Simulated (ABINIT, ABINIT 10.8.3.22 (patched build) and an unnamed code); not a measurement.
## Excitons of BeTe (F-43m): kernels and approximations

Aim: the absorption spectrum of BeTe (F-43m) with electron-hole interaction, and what each part of the kernel does.

Method: LDA and many-body steps on it, plane waves, in ABINIT 10.8.3.22 (patched build) and the unnamed code.

The database entry behind the starting cell differs from later determinations by our own check (an axis about 1.5 % short against later determinations), so it need not match the best structure at ambient conditions.

### Step 1. The structure

Symmetry: F-43m, No. 216, cubic system. The conventional cell has a = 5.540 Å, b = 5.540 Å, c = 5.540 Å, α = 90.00°, β = 90.00°, γ = 90.00°. Be has 4 Te at 2.40 Å nearest. Nearest to Te lie 4 Be at 2.40 Å. Farther neighbours and most contacts between anions are not listed.

The cell and positions come from the Crystallography Open Database and are kept as given unless a step says otherwise. Spin-orbit coupling is left out unless a step names it.

### Step 2. Empty states on the mesh, 4×4×4 mesh, 34 bands

This step: ABINIT 10.8.3.22 (patched build); DFT, LDA, plane waves, norm-conserving pseudopotentials.

The sums over transitions need many empty states on a uniform mesh; this step solves for them.

run.abi

```
acell 3*1.0 Angstrom
rprim 
  0.000000000000 2.770000000000 2.770000000000
  2.770000000000 0.000000000000 2.770000000000
  2.770000000000 2.770000000000 -0.000000000000
ntypat 2
znucl 4 52
natom 2
typat 1 2
xred 
  0.000000000000 0.000000000000 0.000000000000
  0.250000000000 0.250000000000 0.250000000000
pp_dirpath "pseudos"
pseudos "Be.upf, Te.upf"
ecut 38
ngkpt 4 4 4
nshiftk 1
shiftk 0 0 0
kptopt 1
chksymbreak 0
iscf -2
irdden 1
istwfk *1
nband 34
nbdbuf 4
tolwfr 1e-09
nstep 60
prtvol 0
indata_prefix "in"
outdata_prefix "out"
tmpdata_prefix "tmp"
```

Launch:

```console
> abinit run.abi > log
```

Numbers of over 12 decimals in the logs are rounded to 6 here.

Log:

```text
.Version 10.8.3.22 of ABINIT. v10.8.2 released Aug 2026.

 Symmetries : space group F-4 3 m (#216); Bravais cF (face-center cubic)
[... echo of the input left out ...]
== DATASET  1 ==================================================================
-   mpi_nproc: 1, omp_nthreads: -1 (-1 if OMP is not activated)

--- !DatasetInfo
iteration_state: {dtset: 1, }
dimensions: {natom: 2, nkpt: 8, mband: 34, nsppol: 1, nspinor: 1, nspden: 1, mpw: 3250, }
cutoff_energies: {ecut:  38.0, pawecutdg:  -1.0, }
[...]
0.55641    0.58561    0.58561    0.58561    0.72372    1.06470    1.06470    1.06470
   1.14236    1.14236    1.14236    1.22050    1.22050    1.22050    1.25161    1.25161
   1.50353    1.50385
 prteigrs : prtvol=0 or 1, do not print more k-points.

== END DATASET(S) ==============================================================
================================================================================

 -outvars: echo values of variables after computation  --------
            nband          34
             nkpt           8
          spgroup         216
 [... the other variables as echoed above ...]

 Calculation completed.
```

The job ended after 15 s (1 MPI rank of Arm Neoverse V1, shared host; peak memory 0.07 GiB).

This step gave:

```yaml
gap: 1.775 eV
k_of_the_valence_top: 0, 0, 0
k_of_the_conduction_bottom: 0.5, 0.5, 0
least_direct_gap: 3.600 eV
k_points_computed: 8
lowest_point_of_the_top_converged_band_above_the_valence_top: 27.35 eV
```

On this mesh the gap is 1.775 eV.

The density comes from a self-consistent run that is not shown.

### Step 3. Screening, 4×4×4 mesh, 30 bands, screening to 98 eV

The RPA dielectric matrix is built and inverted for each q.

This step: RPA screening on LDA, plane waves, norm-conserving pseudopotentials.

run.abi, as its differences from that of step 2:

```diff
@@ -20,10 +20,11 @@
 chksymbreak 0
-iscf -2
-irdden 1
 istwfk *1
-nband 34
-nbdbuf 4
-tolwfr 1e-09
-nstep 60
-prtvol 0
+occopt 1
+irdwfk 1
+optdriver 3
+nband 30
+ecuteps 3.6
+inclvkb 2
+awtr 1
+symchi 1
 indata_prefix "in"
```

Launch:

```console
> abinit run.abi > log
```

Log:

```text
.Version 10.8.3.22 of ABINIT. v10.8.2 released Aug 2026.

 Symmetries : space group F-4 3 m (#216); Bravais cF (face-center cubic)
[... echo of the input left out ...]
== DATASET  1 ==================================================================
-   mpi_nproc: 1, omp_nthreads: -1 (-1 if OMP is not activated)

--- !DatasetInfo
iteration_state: {dtset: 1, }
dimensions: {natom: 2, nkpt: 8, mband: 30, nsppol: 1, nspinor: 1, nspden: 1, mpw: 3250, }
cutoff_energies: {ecut:  38.0, pawecutdg:  -1.0, }
[...]
--------------------------------------------------------------------------------
[... chi0 elements left out ...]
 For q-point:  0.000010 0.000020 0.000030
  dielectric constant =   9.2442
  dielectric constant without local fields =  10.5246

  Average fulfillment of the sum rule on Im[epsilon] for q-point    1 :     33.27  [%]
[... wings left out ...]
  q-point number  2        q = ( 0.250000, 0.000000, 0.000000) [r.l.u.]
--------------------------------------------------------------------------------
[... chi0 elements left out ...]
  Average fulfillment of the sum rule on Im[epsilon] for q-point    2 :     51.92  [%]

 [... 6 further q-points ...]
```

Elapsed: 12 s, on 1 MPI rank; peak memory 0.19 GiB.

Numbers from this step:

| Property | Result |
| --- | --- |
| ε∞ with local fields, on this mesh, along the program's q direction | 9.244 |
| the same without local fields | 10.52 |
| plasma frequency | 25.47 eV |
| plane waves in the screening matrix | 89 |

Local fields lower ε∞ by 12 %. On a Γ-centred mesh this coarse the value itself is usually too large, while a short band sum pulls it down.

### Step 4. Self-energy, 4×4×4 mesh, 30 bands, screening to 98 eV

The self-energy is evaluated for the states that the input lists, and the levels follow from it, in one-shot runs by the linearised quasiparticle equation.

This step: G0W0 on LDA, plane waves, norm-conserving pseudopotentials.

run.abi, as its differences from that of step 3:

```diff
@@ -23,8 +23,17 @@
 irdwfk 1
-optdriver 3
+optdriver 4
 nband 30
+gwcalctyp 0
+ecutsigx 38
+symsigma 1
+nkptgw 2
+kptgw 
+  0.0000000000 0.0000000000 0.0000000000
+  0.5000000000 0.5000000000 0.0000000000
+bdgw 
+  8 13
+  9 12
 ecuteps 3.6
-inclvkb 2
-awtr 1
-symchi 1
+irdscr 1
+ppmodel 1
 indata_prefix "in"
```

Launch:

```console
> abinit run.abi > log
```

Log:

```text
.Version 10.8.3.22 of ABINIT. v10.8.2 released Aug 2026.

 Symmetries : space group F-4 3 m (#216); Bravais cF (face-center cubic)
[... echo of the input left out ...]
== DATASET  1 ==================================================================
-   mpi_nproc: 1, omp_nthreads: -1 (-1 if OMP is not activated)

--- !DatasetInfo
iteration_state: {dtset: 1, }
dimensions: {natom: 2, nkpt: 8, mband: 30, nsppol: 1, nspinor: 1, nspden: 1, mpw: 3250, }
cutoff_energies: {ecut:  38.0, pawecutdg:  -1.0, }
[...]
Band     E0 <VxcDFT>   SigX SigC(E0)      Z dSigC/dE  Sig(E)    E-E0       E
[...]
11   6.252  -9.265  -4.980  -3.300   0.819  -0.221  -8.458   0.807   7.059
       12   7.107  -9.984  -5.491  -3.329   0.813  -0.230  -9.038   0.947   8.053

== END DATASET(S) ==============================================================
================================================================================

 -outvars: echo values of variables after computation  --------
           etotal      0.0000000000E+00
            nband          30
             nkpt           8
          spgroup         216
 [... the other variables as echoed above ...]

 Calculation completed.
```

It took 4.8 s on 1 MPI rank; peak memory 0.23 GiB.

This step gave:

| Item | Value |
| --- | --- |
| G0W0 gap on the points computed | 3.024 eV |
| starting gap on the mesh | 1.775 eV |
| k of the valence top | 0, 0, 0 |
| k of the conduction bottom | 0.5, 0.5, 0 |
| least direct G0W0 gap on the computed points | 5.187 eV |

The gap on the mesh goes from 1.77 eV to 3.02 eV, a correction of +1.25 eV.

The gap opens by 1.249 eV; the next steps shift the empty bands rigidly by 1.249 eV. The least direct G0W0 gap is 5.187 eV, so this shift leaves the direct transitions −0.34 eV off.

### Step 5. Excitons

Light makes an electron and a hole together. The Bethe-Salpeter equation adds their screened attraction and their exchange, in a window of bands around the gap.

This step: Bethe-Salpeter equation on LDA with a scissors shift, plane waves, norm-conserving pseudopotentials.

run.abi, as its differences from that of step 4:

```diff
@@ -23,17 +23,17 @@
 irdwfk 1
-optdriver 4
-nband 30
-gwcalctyp 0
-ecutsigx 38
-symsigma 1
-nkptgw 2
-kptgw 
-  0.0000000000 0.0000000000 0.0000000000
-  0.5000000000 0.5000000000 0.0000000000
-bdgw 
-  8 13
-  9 12
+optdriver 99
+bs_calctype 1
+mbpt_sciss 1.249 eV
+bs_loband 8
+nband 14
+bs_exchange_term 1
+bs_coulomb_term 11
+bs_coupling 0
+bs_algorithm 1
+bs_freq_mesh 0 11 0.1 eV
+zcut 0.15 eV
 ecuteps 3.6
+ecutwfn 19
+inclvkb 2
 irdscr 1
-ppmodel 1
 indata_prefix "in"
```

Launch:

```console
> abinit run.abi > log
```

Log:

```text
.Version 10.8.3.22 of ABINIT. v10.8.2 released Aug 2026.

 Symmetries : space group F-4 3 m (#216); Bravais cF (face-center cubic)
[... echo of the input left out ...]
== DATASET  1 ==================================================================
-   mpi_nproc: 1, omp_nthreads: -1 (-1 if OMP is not activated)

--- !DatasetInfo
iteration_state: {dtset: 1, }
dimensions: {natom: 2, nkpt: 8, mband: 14, nsppol: 1, nspinor: 1, nspden: 1, mpw: 1158, }
cutoff_energies: {ecut:  19.0, pawecutdg:  -1.0, }
electrons: {nelect:   2.00000000E+01, charge:   0.00000000E+00, occopt:   1.00000000E+00, tsmear:   1.00000000E-02, }

 Exciton: Calculation of dielectric properties by solving the Bethe-Salpeter equation
 in frequency domain and reciprocal space on a transitions basis set.
 Based on a program developed by L. Reining, V. Olevano, F. Sottile,
 S. Albrecht, and G. Onida. Incorporated in ABINIT by M. Giantomassi.

.Using double precision arithmetic ; gwpc =  8

[... cell and pseudopotentials left out ...]
--------------------------------------------------------------------------------

 ==== K-mesh for the wavefunctions ====
 Number of points in the irreducible wedge :     8
[... list of points left out ...]
 Together with 24 symmetry operations and time-reversal symmetry
 yields    64 points in the full Brillouin Zone.

 ==== Q-mesh for the screening function ====
 Number of points in the irreducible wedge :     8
[... list of points left out ...]
 Together with 24 symmetry operations and time-reversal symmetry
 yields    64 points in the full Brillouin Zone.

 vcoul_init : cutoff-mode = AUXILIARY_FUNCTION
 q-points for optical limit:   1
     1)      0.000010    0.000020    0.000030
 setmesh: FFT mesh size selected  =    24x   24x   24
          total number of points  =        13824

 ==== Fundamental parameters for the solution of the Bethe-Salpeter equation: ====
 Algorithm: Direct diagonalization.
 Dimension of the v, W matrices,  npweps  = 89
 Cutoff for the wavefunctions,    npwwfn  = 1139
 Number of k-points in the IBZ,   nkibz   = 8
 Highest empty band included,     nband   = 14
 === Spin UP ===
 Number of resonant transitions          768
 Lowest occupied state                   8
 Highest occupied state                  10
 Lowest unoccupied state                 11
 Highest unoccupied state                14
 Minimum frequency [eV]           Emin    =   0.00
 Maximum frequency [eV]           Emax    =  11.00
 Frequency step [eV]              dE      =   0.10
 Lorentzian broadening [eV]       eta     =   0.15
 RPA L0 with KS energies and KS wavefunctions
 Scissors operator energy [eV] =          1.25
 Local fields effects (v term) included
 Excitonic effects (W term) included
 Full W_GG' included
 W is read from an external SCR file
 Resonant-only calculation (Hermitian case)

 Calculating epsilon_Macro(q-->0,w), along the following directions:
 q = (  0.961985  0.000000  0.000000) [r.l.u.]
 q = (  0.000000  0.961985  0.000000) [r.l.u.]
 q = (  0.000000  0.000000  0.961985) [r.l.u.]
 q = (  0.000000  0.833103  0.833103) [r.l.u.]
 q = (  0.833103  0.000000  0.833103) [r.l.u.]
 q = (  0.833103  0.833103  0.000000) [r.l.u.]
 Number of electrons calculated from density =   19.9389; Expected =   20.0000
 average of density, n =  0.069508
 r_s =    1.5088
 omega_plasma =   25.4316 [eV]

. Writing resonant excitonic Hamiltonian on file out_BSR; file size=   0.00 [Gb].
 Direct diagonalization of the resonant excitonic Hamiltonian, Matrix size= 768
. Using LAPACK sequential version.
 Excitonic eigenvalues in eV up to n=   32
   4.52088   4.52159   4.52288   4.53978   4.54088   4.54248   4.54492   4.54565
   4.56957   4.91041   4.91886   4.91997   5.03848   5.04232   5.04367   5.06654
   5.06702   5.09102   5.09390   5.09454   5.09496   5.09587   5.09652   5.10803
   5.10888   5.10954   5.11092   5.11147   5.25898   5.26313   5.26401   5.27362

 First excitonic eigenvalue=    4.52 [eV]
 Last  excitonic eigenvalue=   16.31 [eV]

 GW  direct gap       4.85  0.00 [eV]
 EXC direct gap       4.52  0.00 [eV]
 EXC binding energy   0.33  0.00 [eV]

 Excitonic eigenvalues up to the GW energy gap [eV]
  1 (  4.52  0.00)
  2 (  4.52  0.00)
  3 (  4.52  0.00)
  4 (  4.54  0.00)
  5 (  4.54  0.00)
  6 (  4.54  0.00)
  7 (  4.54  0.00)
  8 (  4.55  0.00)
  9 (  4.57  0.00)

 Macroscopic dielectric function:
 omega [eV] <KS_RPA_nlf>  <GW_RPA_nlf>  <BSE>
   0.0000  10.2436   0.0000   8.3516   0.0000   9.1546   0.0000
   0.1000  10.2477   0.0124   8.3536   0.0060   9.1574   0.0084
   0.2000  10.2601   0.0248   8.3596   0.0120   9.1657   0.0168
   0.3000  10.2807   0.0375   8.3697   0.0181   9.1797   0.0253
   0.4000  10.3098   0.0503   8.3837   0.0243   9.1994   0.0339
   0.5000  10.3475   0.0634   8.4019   0.0305   9.2248   0.0427
   0.6000  10.3941   0.0770   8.4243   0.0368   9.2561   0.0516
   0.7000  10.4498   0.0910   8.4509   0.0433   9.2935   0.0608
   0.8000  10.5149   0.1056   8.4819   0.0499   9.3370   0.0703
   0.9000  10.5900   0.1209   8.5173   0.0567   9.3870   0.0802

 Writing KS-RPA macroscopic dielectric function without local fields to file: out_RPA_NLF_MDF
 Writing GW-RPA macroscopic dielectric function without local fields to file: out_GW_NLF_MDF
 Writing EXC Macroscopic dielectric function to file: out_EXC_MDF

== END DATASET(S) ==============================================================
================================================================================

 -outvars: echo values of variables after computation  --------
           etotal      0.0000000000E+00
            nband          14
             nkpt           8
          spgroup         216
 [... the other variables as echoed above ...]

 Calculation completed.
```

Run time: 50 s. Hardware: 1 MPI rank; peak memory 0.09 GiB.

This step gave:

| Item | Value |
| --- | --- |
| direct gap of the transition levels | 4.850 eV |
| transitions in the window | 768 |
| first strong exciton (over a fiftieth of the strongest listed) | 4.540 eV |
| lowest state | 4.521 eV |
| binding of the lowest state below the direct gap | 0.3287 eV |
| Coulomb term of one mesh cell | 0.3169 eV |

The binding is 1.0 times the screened Coulomb term of one mesh cell (0.32 eV), so it is not shown settled.

The lowest state lies at 4.521 eV, 0.329 eV under the direct gap.

Lines within 3 meV are set at the lowest of them, and the highest group, which the list may cut short, is left out. Lines of the exciton spectrum (strongest = 100):

| position (eV) | lines merged | oscillator strength, relative |
| --- | --- | --- |
| 4.521 | 3 | 1.3 |
| 4.540 | 5 | 65 |
| 4.570 | 1 | 0.0 |
| 4.910 | 1 | 56 |
| 4.919 | 2 | 100 |
| 5.038 | 1 | 0.0 |
| 5.042 | 2 | 0.0 |

Mean over the three Cartesian directions of q; broadening 0.15 eV; transition window only. Limits: finite bands, cutoff and mesh; exchange with frozen shells missing; no spin-orbit coupling; coarse k mesh; exciton not shown settled in the k mesh. Table of ε₂ by photon energy; read off at these points:

| photon energy (eV) | BSE | no electron-hole interaction | Kohn-Sham, no shift |
| --- | --- | --- | --- |
| 0.00 | 0 | 0 | 0 |
| 0.30 | 0.0254 | 0.0181 | 0.0375 |
| 0.60 | 0.0518 | 0.0368 | 0.077 |
| 0.90 | 0.0804 | 0.0567 | 0.121 |
| 1.20 | 0.113 | 0.0786 | 0.172 |
| 1.50 | 0.150 | 0.103 | 0.236 |
| 1.80 | 0.196 | 0.132 | 0.319 |
| 2.10 | 0.254 | 0.167 | 0.434 |
| 2.40 | 0.331 | 0.210 | 0.605 |
| 2.70 | 0.436 | 0.266 | 0.892 |
| 2.90 | 0.532 | 0.312 | 1.22 |
| 3.20 | 0.742 | 0.405 | 2.32 |
| 3.50 | 1.10 | 0.540 | 7.76 |
| 3.80 | 1.80 | 0.756 | 9.25 |
| 4.10 | 3.67 | 1.15 | 29.5 |
| 4.40 | 12.9 | 2.06 | 28.4 |
| 4.70 | 22.8 | 6.08 | 17.6 |
| 4.90 | 46.2 | 10.6 | 32.3 |
| 5.00 | 40.6 | 9.16 | 52.5 |
| 5.30 | 23.7 | 24.6 | 28.2 |
| 5.60 | 16.1 | 30.0 | 11.2 |
| 5.90 | 37.8 | 18.1 | 9.61 |
| 6.20 | 19.2 | 42.5 | 7.99 |
| 6.50 | 8.01 | 33.7 | 2.80 |
| 6.80 | 7.97 | 12.4 | 2.66 |
| 7.10 | 5.86 | 11.2 | 2.25 |
| 7.40 | 2.38 | 7.93 | 1.34 |
| 7.70 | 1.81 | 3.23 | 1.23 |
| 8.00 | 2.27 | 2.41 | 1.34 |
| 8.20 | 1.68 | 3.13 | 1.13 |
| 8.50 | 1.08 | 1.56 | 1.71 |
| 8.80 | 1.14 | 1.13 | 3.71 |
| 9.10 | 0.939 | 1.31 | 4.15 |
| 9.40 | 1.36 | 1.13 | 2.03 |
| 9.70 | 2.84 | 1.68 | 2.53 |
| 10.00 | 3.37 | 3.60 | 2.92 |
| 10.30 | 3.13 | 4.02 | 2.35 |
| 10.60 | 2.39 | 2.22 | 1.68 |
| 10.90 | 2.70 | 2.61 | 0.853 |

### Step 6. Triplet (no exchange term)

run.abi, as its differences from that of step 5:

```diff
@@ -28,3 +28,3 @@
 nband 14
-bs_exchange_term 1
+bs_exchange_term 0
 bs_coulomb_term 11
@@ -32,3 +32,3 @@
 bs_algorithm 1
-bs_freq_mesh 0 11 0.1 eV
+bs_freq_mesh 0 9 0.05 eV
 zcut 0.15 eV
```

Launch:

```console
> abinit run.abi > log
```

Log:

```text
.Version 10.8.3.22 of ABINIT. v10.8.2 released Aug 2026.

 Symmetries : space group F-4 3 m (#216); Bravais cF (face-center cubic)
[... echo of the input left out ...]
== DATASET  1 ==================================================================
-   mpi_nproc: 1, omp_nthreads: -1 (-1 if OMP is not activated)

--- !DatasetInfo
iteration_state: {dtset: 1, }
dimensions: {natom: 2, nkpt: 8, mband: 14, nsppol: 1, nspinor: 1, nspden: 1, mpw: 1158, }
cutoff_energies: {ecut:  19.0, pawecutdg:  -1.0, }
electrons: {nelect:   2.00000000E+01, charge:   0.00000000E+00, occopt:   1.00000000E+00, tsmear:   1.00000000E-02, }

 Exciton: Calculation of dielectric properties by solving the Bethe-Salpeter equation
 in frequency domain and reciprocal space on a transitions basis set.
 Based on a program developed by L. Reining, V. Olevano, F. Sottile,
 S. Albrecht, and G. Onida. Incorporated in ABINIT by M. Giantomassi.

.Using double precision arithmetic ; gwpc =  8

[... cell and pseudopotentials left out ...]
--------------------------------------------------------------------------------

 ==== K-mesh for the wavefunctions ====
 Number of points in the irreducible wedge :     8
[... list of points left out ...]
 Together with 24 symmetry operations and time-reversal symmetry
 yields    64 points in the full Brillouin Zone.

 ==== Q-mesh for the screening function ====
 Number of points in the irreducible wedge :     8
[... list of points left out ...]
 Together with 24 symmetry operations and time-reversal symmetry
 yields    64 points in the full Brillouin Zone.

 vcoul_init : cutoff-mode = AUXILIARY_FUNCTION
 q-points for optical limit:   1
     1)      0.000010    0.000020    0.000030
 setmesh: FFT mesh size selected  =    24x   24x   24
[...]
average of density, n =  0.069508
 r_s =    1.5088
 omega_plasma =   25.4316 [eV]

. Writing resonant excitonic Hamiltonian on file out_BSR; file size=   0.00 [Gb].
 Direct diagonalization of the resonant excitonic Hamiltonian, Matrix size= 768
. Using LAPACK sequential version.
 Excitonic eigenvalues in eV up to n=   32
   4.48638   4.48988   4.49181   4.49860   4.49999   4.50152   4.50907   4.51358
   4.51447   4.81804   4.83390   4.83477   5.00808   5.01152   5.01418   5.05101
   5.05161   5.06802   5.07172   5.07326   5.09201   5.09304   5.09362   5.10733
   5.10788   5.10841   5.10924   5.11035   5.24271   5.24573   5.24629   5.24946

 First excitonic eigenvalue=    4.49 [eV]
 Last  excitonic eigenvalue=   16.29 [eV]

 GW  direct gap       4.85  0.00 [eV]
 EXC direct gap       4.49  0.00 [eV]
 EXC binding energy   0.36  0.00 [eV]

 Excitonic eigenvalues up to the GW energy gap [eV]
  1 (  4.49  0.00)
  2 (  4.49  0.00)
  3 (  4.49  0.00)
[...]
11 (  4.83  0.00)
 12 (  4.83  0.00)

 Macroscopic dielectric function:
 omega [eV] <KS_RPA_nlf>  <GW_RPA_nlf>  <BSE>
   0.0000  10.2436   0.0000   8.3516   0.0000   9.7933   0.0000
   0.0500  10.2446   0.0062   8.3521   0.0030   9.7941   0.0051
   0.1000  10.2477   0.0124   8.3536   0.0060   9.7966   0.0102
[...]
0.4000  10.3098   0.0503   8.3837   0.0243   9.8476   0.0411
   0.4500  10.3276   0.0568   8.3923   0.0274   9.8621   0.0464

 Writing KS-RPA macroscopic dielectric function without local fields to file: out_RPA_NLF_MDF
 Writing GW-RPA macroscopic dielectric function without local fields to file: out_GW_NLF_MDF
 Writing EXC Macroscopic dielectric function to file: out_EXC_MDF

== END DATASET(S) ==============================================================
================================================================================

 -outvars: echo values of variables after computation  --------
           etotal      0.0000000000E+00
            nband          14
             nkpt           8
          spgroup         216
 [... the other variables as echoed above ...]

 Calculation completed.
```

Elapsed: 48 s, on 1 MPI rank; peak memory 0.09 GiB.

The lowest triplet lies at 4.486 eV; without spin-orbit coupling triplets are dark, so no spectrum is read.

(Continued in part 2 of 3.)

[Paths, hosts, dates, memory and timing lines, banners, echoed tables and standing remarks are left out of the program output.]

[Logs are printed without paths, hosts, clocks, repeated set-up lines and the standing remarks that a program may print on its own settings, such as how far it seeks lower states.]

[Runs of the session that timed out or met a known fault of the program may be left out.]

[Hosts, paths, dates, database ids (printed as entryN), source tags and the programs' standing remarks are cut or masked in the printed files.]

[G0W0 gaps are taken among the corrected bands and points alone; a level outside them can change the order at an edge.]

[Where the unnamed code stands beside ABINIT at settings called matched, ABINIT's density can come from a denser mesh and the files from another edition; pairs whose starting gaps differed by over 0.03 eV were left out, so agreement reads better than it is.]
